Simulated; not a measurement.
# Ru (P6_3/mmc, 2 atoms in the cell): energy less the reference against strain, fitted and tested on a withheld row

System: Ru (P6_3/mmc, 2 atoms in the cell), 2 Ru in the cell. From the study “Ru (P6_3/mmc, 2 atoms in the cell) under biaxial strain in the (0001) plane, that of a and b”.

Method: DFT LDA, scalar-relativistic, plane waves, PAW; PAW set soft_1. Settings shared by all rows: cutoff 420 eV. The PAW files were made for PBE; the program adapts parts of them to the functional of the run, but their partial waves stay those of PBE, an approximation that was not tested in this session. Only the zone centre was solved, so an instability at another wavevector cannot show here.

Stress is positive in compression; energies are extrapolated to zero smearing, and E0 is that at rest; the edges not held and the atoms are relaxed in each cell; all runs use 18×18×12 k points and Methfessel-Paxton smearing of 0.2 eV.

Computed values, one withheld:

```csv
strain (%),energy less the reference (meV/atom)
-4,114.7
-3,62.1
-2,?
-1,6.4
0,0.0
1,6.0
2,22.9
3,49.4
4,84.4
```

Choose a law, fit it, and give the withheld energy less the reference (strain = -2 %).

**Law.** Counted from rest, the energy starts with the square of the strain, and a cubic term holds the first anharmonic part. In symbols, E = c2 x² + c3 x³, x in %, with energy less the reference in meV/atom.

**Fit.** Least squares on 7 rows gives c2 = 6.2148 and c3 = -0.23654.

```csv
strain (%),computed,fit,computed − fit
-4,114.7,114.58,0.12
-3,62.1,62.32,-0.22
-1,6.4,6.45,-0.05
1,6.0,5.98,0.02
2,22.9,22.97,-0.07
3,49.4,49.55,-0.15
4,84.4,84.30,0.10
```

The cubic term is negative, so stretching costs less than compression of the same size.

**Prediction.** At strain = -2 % the law predicts 26.75 meV/atom. The computed value is 26.6 meV/atom, 0.15 below the prediction. The row lies between fitted rows, so this is an interpolation. The miss is about equal to the rms residual of the fit, 0.12.

Wall times in the study that this comes from, which may hold more runs than are used here (LDA, Ru, 2 atoms, cutoff 420 eV), all on 4 threads of Arm Neoverse V2, shared host:

| run | k-mesh | runs | wall time |
| --- | --- | --- | --- |
| cell relaxation | 9×9×6 | 1 | 1.7 s |
| cell relaxation | 18×18×10 | 1 | 5.2 s |
| cell relaxation | 18×18×12 | 9 | 5 to 9.8 s each |
| DFPT phonons | 18×18×12 | 9 | 19 to 22 s each |

[Logs are printed without paths, hosts, clocks, repeated set-up lines and the standing remarks that a program may print on its own settings, such as how far it seeks lower states.]

[Hosts, paths, dates, database ids (printed as entryN), source tags and the programs' standing remarks are cut or masked in the printed files.]
